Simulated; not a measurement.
# The (111) face of rock-salt CoO (slab Co5O6): surface electronic structure, part 2 of 2

How far below the vacuum do the levels of the (111) face of rock-salt CoO (slab Co5O6) lie, and where along the normal do they sit?

DFT, PBE+U, plane-wave PAW, default files, scalar-relativistic.

So far: Set-up; Layer-resolved bands, DOS and potential.

In doubt: warnings of the run leave room for a lower electronic state, so energies may not be the lowest and differences between runs may mislead.

## Step 2: Layer-resolved bands, DOS and potential (continued)

Table of broadened DOS, unweighted empty DOS by E, zero at the Fermi level; read off at these points:

| E (eV) | broadened DOS, unweighted empty DOS (states/eV/cell) |
| --- | --- |
| -0.93 | 5.7e-4 |
| -0.82 | 0.00238 |
| -0.72 | 0.00860 |
| -0.62 | 0.0270 |
| -0.53 | 0.0735 |
| -0.42 | 0.175 |
| -0.33 | 0.364 |
| -0.23 | 0.664 |
| -0.12 | 1.07 |
| -0.03 | 1.52 |
| 0.07 | 1.93 |
| 0.17 | 2.21 |
| 0.28 | 2.29 |
| 0.38 | 2.18 |
| 0.47 | 1.93 |
| 0.57 | 1.60 |
| 0.68 | 1.26 |
| 0.78 | 0.942 |
| 0.88 | 0.678 |
| 0.97 | 0.482 |
| 1.07 | 0.380 |
| 1.18 | 0.409 |
| 1.27 | 0.627 |
| 1.38 | 1.10 |
| 1.48 | 1.89 |
| 1.57 | 3.01 |
| 1.68 | 4.39 |
| 1.77 | 5.87 |
| 1.88 | 7.24 |
| 1.98 | 8.31 |
| 2.08 | 8.97 |
| 2.17 | 9.22 |
| 2.27 | 9.14 |
| 2.38 | 8.84 |
| 2.48 | 8.42 |
| 2.58 | 7.96 |
| 2.67 | 7.48 |

The spectra weight each projected shell by its atomic cross section (Dirac–Hartree–Slater) and angular factor, for linear light with the analyser at 30° from the polarisation. Broadening, on top of any smearing of the DOS itself: a Gaussian of 0.6 eV and a Lorentzian of 0.1 eV plus 0.05 times the binding energy (full widths), Fermi edge at 20 K. Each atom is damped by exp[−depth/(λ cos θ)], θ = 60° from the normal, λ from the universal curve. Curves are cut 10 eV under the photon energy, above any shell that the free atom's threshold puts out of reach, or at the lower edge of the window: 11.2 eV at 21.2 eV, 21.1 eV at 40.8 eV, 21.1 eV at 900 eV, 21.1 eV at 1486.7 eV and 21.1 eV at 9251.7 eV. A star in tables and legends marks shells that hold the states left over by the projection (0.7 % of the filled ones), a stand-in for orbitals that the files don't project on. Dipole terms alone, which is rough above 3 keV; no background, satellites or final-state effects.

How the area divides among the shells (%):

| shell | 21.2 eV | 40.8 eV | 900 eV | 1486.7 eV | 9251.7 eV |
| --- | --- | --- | --- | --- | --- |
| O 2s | 0.0 | 7.3 | 29.6 | 40.9 | 70.3 |
| O 2p | 85.5 | 63.9 | 5.7 | 4.4 | 1.0 |
| Co 4s | 0.1 | 0.2 | 1.7 | 3.3 | 19.9 |
| Co 3d | 14.3 | 28.6 | 62.9 | 51.2 | 8.6 |

Regions along c: top from 15.8 to 22.5 Å, middle from 9.9 to 15.4 Å.

The largest force component on a free atom is 0.046 eV/Å, a little over the usual target of 0.03 eV/Å. At the Fermi level the DOS is 3.54 states/eV a cell, and on the broadened curves O 2p holds 65 % of the total there.

## Step 3: A slab without images along the normal

Cutting the Coulomb interaction along the normal removes the images by another route.

input.yaml reads:

```yaml
crystal:
  lattice:
    - [3.0143962082, 0.0, 0.0]
    - [1.5071981041, 2.6105436934, 0.0]
    - [0.0, 0.0, 25.3062209878]
  atoms:
    - { symbol: O, position: [0.6666666667, 0.6666666667, 0.731616506] }
    - { symbol: Co, position: [0.3333333333, 0.3333333333, 0.7015175271], spin: 2.0 }
    - { symbol: O, position: [0.0, 0.0, 0.6452839902] }
    - { symbol: Co, position: [0.6666666667, 0.6666666667, 0.5995731805], spin: 2.0 }
    - { symbol: O, position: [0.3333333333, 0.3333333333, 0.548629232] }
    - { symbol: Co, position: [0.0, 1.0, 0.5], spin: 2.0 }
    - { symbol: O, position: [0.6666666667, 0.6666666667, 0.451370768] }
    - { symbol: Co, position: [0.3333333333, 0.3333333333, 0.4004268195], spin: 2.0 }
    - { symbol: O, position: [0.0, 0.0, 0.3547160098] }
    - { symbol: Co, position: [0.6666666667, 0.6666666667, 0.2984824729], spin: 2.0 }
    - { symbol: O, position: [0.3333333333, 0.3333333333, 0.268383494] }
  periodic: [true, true, false]
magnetization:
  spin_polarized: true
kpoints:
  mp_grid: { grid: [18, 18, 1] }
scf:
  occupations: { method: fermi_dirac, width: 0.05 }
  n_extra_bands: 10
hamiltonian:
  xc: pbe
  pseudopotentials: { kind: paw }
  hubbard:
    projectors: ortho-atomic
    sites: [{ species: Co, l: d, u_eff: 3.3 }]
output:
  forces: true
  write_potential: true
  volumetric_format: []
  dos:
    projected: true
    de: 0.05
    e_range: [-30, 12]
    method: { smearing: { sigma: 0.15, scheme: gaussian } }
```

Launch:

```bash
dft run input.yaml --threads 8 --pin off --max-ram 20480MiB --backend cpu --events-out ev --progress --plain --runs-dir out
```

Run time: 13 min. Hardware: 8 threads of Arm Neoverse V2, shared host; peak memory 11 GiB; 1.7 h of CPU time.

Numbers from this step:

| Property | Result |
| --- | --- |
| Fermi energy | -7.385 eV |
| absolute magnetization | 13.61 μB |

Simulated valence spectra by photon energy, shown to 13 eV, since a deeper line would dwarf them at some energies; the 100 % can be that line's tail at the edge; this run's widths, added to any smearing of the DOS itself: Gaussian 0.45 eV, Lorentzian 0.2 eV plus 0.05 an eV of depth. The intensity by binding energy, zero at the Fermi level; values in % of the maximum within 13 eV:

| binding energy (eV) | 21.2 eV | 60 eV | 150 eV | 1486.7 eV | 5950 eV |
| --- | --- | --- | --- | --- | --- |
| -1.0 | 2.68 | 2.56 | 2.34 | 2.35 | 2.76 |
| -0.5 | 5.41 | 5.05 | 4.31 | 4.04 | 4.47 |
| 0.0 | 24.9 | 22.2 | 16.7 | 14.0 | 14.4 |
| 0.5 | 58.6 | 53.7 | 41.2 | 34.6 | 34.4 |
| 1.0 | 80.7 | 78.8 | 72.4 | 69.2 | 66.7 |
| 1.5 | 80.7 | 83.2 | 88.2 | 91.8 | 88.8 |
| 2.0 | 70.1 | 66.6 | 68.3 | 71.4 | 73.7 |
| 2.5 | 77.6 | 72.2 | 69.1 | 70.7 | 81.7 |
| 3.0 | 77.2 | 74.3 | 75.5 | 77.7 | 85.8 |
| 3.5 | 96.1 | 97.2 | 98.3 | 98.3 | 98.9 |
| 4.0 | 93.5 | 91.3 | 89.4 | 90.2 | 92.1 |
| 4.5 | 72.1 | 72.8 | 73.1 | 74.9 | 79.1 |
| 5.0 | 67.2 | 67.3 | 64.8 | 64.5 | 71.9 |
| 5.5 | 78.1 | 77.4 | 73.9 | 72.0 | 85.6 |
| 6.0 | 75.8 | 68.7 | 69.7 | 72.7 | 91.0 |
| 6.5 | 51.5 | 41.4 | 43.5 | 49.4 | 71.1 |
| 7.0 | 28.1 | 20.9 | 22.0 | 26.4 | 45.4 |
| 7.5 | 13.0 | 9.51 | 10.2 | 12.6 | 23.1 |
| 8.0 | 5.89 | 4.63 | 4.88 | 6.02 | 10.8 |
| 8.5 | 3.26 | 2.79 | 2.89 | 3.58 | 6.39 |
| 9.0 | 2.20 | 1.98 | 2.04 | 2.64 | 4.96 |
| 9.5 | 1.63 | 1.53 | 1.58 | 2.17 | 4.39 |
| 10.0 | 1.27 | 1.24 | 1.29 | 1.91 | 4.20 |
| 10.5 | 1.02 | 1.05 | 1.10 | 1.78 | 4.25 |
| 11.0 | 0.847 | 0.917 | 0.972 | 1.73 | 4.46 |
| 11.5 | - | 0.827 | 0.889 | 1.75 | 4.85 |
| 12.0 | - | 0.770 | 0.841 | 1.85 | 5.43 |
| 12.5 | - | 0.740 | 0.824 | 2.02 | 6.24 |

Maxima picked by a test of local sharpness, so broad peaks and shoulders can be missing; peaks within 0.45 eV of a curve's cut are left out. Valence peaks, by row:

| photon energy (eV) | binding energy (eV) | height (% of the maximum within 13 eV) | main shell | its share (%) |
| --- | --- | --- | --- | --- |
| 21.2 | 5.7 | 80.97 | O 2p | 77.59 |
| 21.2 | 3.75 | 100 | O 2p | 75.97 |
| 21.2 | 2.5 | 77.82 | O 2p | 78.94 |
| 21.2 | 1.25 | 84.08 | O 2p | 74.6 |
| 60 | 17.65 | 18.3 | O 2s | 86.7 |
| 60 | 5.65 | 78.79 | Co 3d | 58.28 |
| 60 | 3.7 | 100 | Co 3d | 59.23 |
| 60 | 2.55 | 72.53 | Co 3d | 54.23 |
| 60 | 1.35 | 85.58 | Co 3d | 61.77 |
| 150 | 17.7 | 23.97 | O 2s | 87.9 |
| 150 | 5.7 | 76.53 | Co 3d | 81.56 |
| 150 | 3.65 | 100 | Co 3d | 82.94 |
| 150 | 1.4 | 89.16 | Co 3d | 84.76 |
| 1487 | 17.8 | 105.2 | O 2s | 95.18 |
| 1487 | 5.75 | 76.21 | Co 3d | 84.47 |
| 1487 | 3.65 | 100 | Co 3d | 87.74 |
| 1487 | 1.45 | 92.29 | Co 3d | 89.7 |
| 5950 | 17.85 | 388.7 | O 2s | 93.28 |
| 5950 | 5.85 | 92.98 | Co 3d | 54.96 |
| 5950 | 3.65 | 100 | Co 3d | 70.19 |
| 5950 | 1.45 | 89.16 | Co 3d | 74.54 |

The planar mean, electrostatic potential oscillates, so the rows of the table below give means over windows of 2.66 Å about each position, cut where the curve ends. Its maxima inside the range that stand out by 2 % of the span (Å: eV): 8.4: -1.86, 10.9: -4.03, 11.8: -4.80, 13.6: -4.89, 14.3: -4.01, 17.0: -2.06. Its minima: 7.4: -14.0, 10.2: -13.4, 11.4: -5.60, 12.7: -13.6, 13.9: -5.67, 15.2: -13.5, 18.0: -14.1.

From the Fermi level. Planar mean, electrostatic potential against z; means over each step:

z (Å), planar mean, electrostatic potential (eV) and a bar from the least value:
```
     1.33        7.4 ##############################
     3.99        7.4 ##############################
     6.65       -3.9 ########
     9.31       -7.2 ##
    11.97       -7.6 #
    14.63       -7.6 #
    17.29       -8.0 
    19.95        5.4 ##########################
    22.61        7.4 ##############################
    25.27        7.4 ##############################
    27.93        7.4 ##############################
    30.59        7.4 ##############################
    33.25        7.4 ##############################
    35.91        7.4 ##############################
    38.57        7.4 ##############################
    41.23        7.4 ##############################
    43.89        7.4 ##############################
    46.55        7.4 ##############################
```

Spectra as before, but with a recipe of its own (widths, and in some runs the light), which changes peak heights and what is resolved: Gaussian 0.45 eV, Lorentzian 0.2 eV plus 0.05 times the binding energy, unpolarised light, analyser at 54.7°, emission 60° from the normal, Fermi edge at 300 K; some photon energies differ too.

The two runs compared:

| quantity | this run | base run | difference |
| --- | --- | --- | --- |
| work function, upper face (eV) | 7.3849 | 7.3848 | 1.0e-4 |
| work function, lower face (eV) | 7.3849 | 7.3848 | 1.0e-4 |

The work function move by 0.00 eV at most against the base run, so this change doesn't matter for them.

## Step 4: Constant-energy maps

Analysers record intensity over the zone at fixed energy, so the same weights are taken on a square grid of wave vectors.

Edit input.yaml of step 3 so:

```diff
@@ -17,3 +17,2 @@
     - { symbol: O, position: [0.3333333333, 0.3333333333, 0.268383494] }
-  periodic: [true, true, false]
 magnetization:
@@ -35,6 +34,18 @@
   volumetric_format: []
-  dos:
-    projected: true
-    de: 0.05
-    e_range: [-30, 12]
-    method: { smearing: { sigma: 0.15, scheme: gaussian } }
+  eigenstates:
+    kpoints:
+      - [0.284204, 0.0222044, 0.0]
+      - [0.3557836, 0.0579942, 0.0]
+      - [0.4273632, 0.093784, 0.0]
+      - [0.4989428, 0.1295738, 0.0]
+      - [-0.4294776, 0.1653636, 0.0]
+      - [-0.357898, 0.2011534, 0.0]
+      # [... 113 more points ...]
+      - [-0.0715796, -0.0357898, 0.0]
+      - [0.0, 0.0, 0.0]
+    e_range: [-3.0, 1.5]
+    unfold:
+      supercell_matrix: [[1, 0, 0], [0, 1, 0], [0, 0, 1]]
+      layers:
+        axis: 3
+        edges: [0.11032, 0.377571, 0.390811, 0.609189, 0.622428, 0.88968]
```

Run time: 11 min. Hardware: 8 threads; peak memory 11 GiB.

Numbers from this step:

* Fermi energy: 3.107 eV
* absolute magnetization: 13.60 μB

A(k, E = +0.00 eV), top over kx and ky. Zero: Fermi level; centre [0, 0, 0]; axes [1, 0, 0], [0, 1, 0].

Ten even steps from '0' (0.25 eV⁻¹) to '9' (3.13 eV⁻¹):
```
013656556212655656310
137568765232567865731
167578865232568875761
127568765222567865721
012555557212755555210
012226687101786622210
423332342000243233324
663221012565210122366
565531019000910135565
786573141000141375687
887577190000091775788
786573141000141375687
565531019000910135565
663221012565210122366
423332342000243233324
012226687101786622210
012555557212755555210
127568765222567865721
167578865232568875761
137568765232567865731
013656556212655656310
```
Columns: kx (Å⁻¹) from -1.49 to 1.49; rows upwards: ky (Å⁻¹) from -1.49 to 1.49.

A(k, E = -0.50 eV), top over kx and ky. Zero: Fermi level; centre [0, 0, 0]; axes [1, 0, 0], [0, 1, 0].

Ten even steps from '0' (0.46 eV⁻¹) to '9' (3.19 eV⁻¹):
```
553499974353479994355
433785695262596587334
433864486363684468334
443785695262596587344
553389873454378983355
554334433555334433455
333643334444433346333
443345555313555543344
998435522101225534899
658733521101125337856
446833441000144338644
658733521101125337856
998435522101225534899
443345555313555543344
333643334444433346333
554334433555334433455
553389873454378983355
443785695262596587344
433864486363684468334
433785695262596587334
553499974353479994355
```
Columns: kx (Å⁻¹) from -1.49 to 1.49; rows upwards: ky (Å⁻¹) from -1.49 to 1.49.

Levels are drawn here with a half width of 0.1 eV, so heights of A(k,E) don't compare between steps with other widths.

In the map at +0.00 eV the intensity peaks 0.45 Å⁻¹ from the map's centre (the map runs past the first zone), and 74 % of the points pass 30 % of that peak; the grid step of 0.15 Å⁻¹ is coarse against sharp contours.

## Step 5: What came out

```json
{
 "work function": "7.38 eV",
 "Co 3d centre of the filled part above −10 eV, from the plotted curve, middle": "-3.75 eV"
}
```

The Fermi level of the (111) face of rock-salt CoO (slab Co5O6) lies 7.38 eV below the vacuum. Only the strongest levels a point were stored, too few to count surface states. At 21.2 eV the valence spectrum has its highest listed peaks within 10.8 eV at 1.2 eV (O 2p), 2.5 eV (O 2p), 3.8 eV (O 2p) and 5.7 eV (O 2p). At 1486.7 eV the valence spectrum has its highest listed peaks within 13 eV at 1.4 eV (Co 3d), 3.6 eV (Co 3d) and 5.8 eV (Co 3d), and the deeper O 2s line at 17.8 eV is higher still. The shell named is the one with most of the intensity, cross sections included, not always the one with most states there. In the main run, from 1486.7 eV towards hard X-rays the O 2s share grows by 29 points, as its cross section falls more slowly with photon energy than those of the shells it gains on. With Coulomb interaction cut along the normal, the work function stays within 0.02 eV. The state is magnetic, reached from one typed start; no other magnetic start was tried. Small or evenly spaced maxima in the DOS and spectra can be ripples of the k-mesh or the slab's few quantum-well levels. The metal moments are parallel here, while many such compounds order antiferromagnetically, which changes gaps and band edges. The slab's own atoms span 11.7 Å, so bulk bands appear as a few quantum-well levels, and states of the two faces can mix.

[Logs are printed without paths, hosts, clocks, repeated set-up lines and the standing remarks that a program may print on its own settings, such as how far it seeks lower states.]

[Hosts, paths, dates, database ids (printed as entryN), source tags and the programs' standing remarks are cut or masked in the printed files.]

[Maps of the electrostatic potential energy from the program leave out the sawtooth potential of an applied field or a dipole correction, so their vacuum need not be flat; work functions include it.]
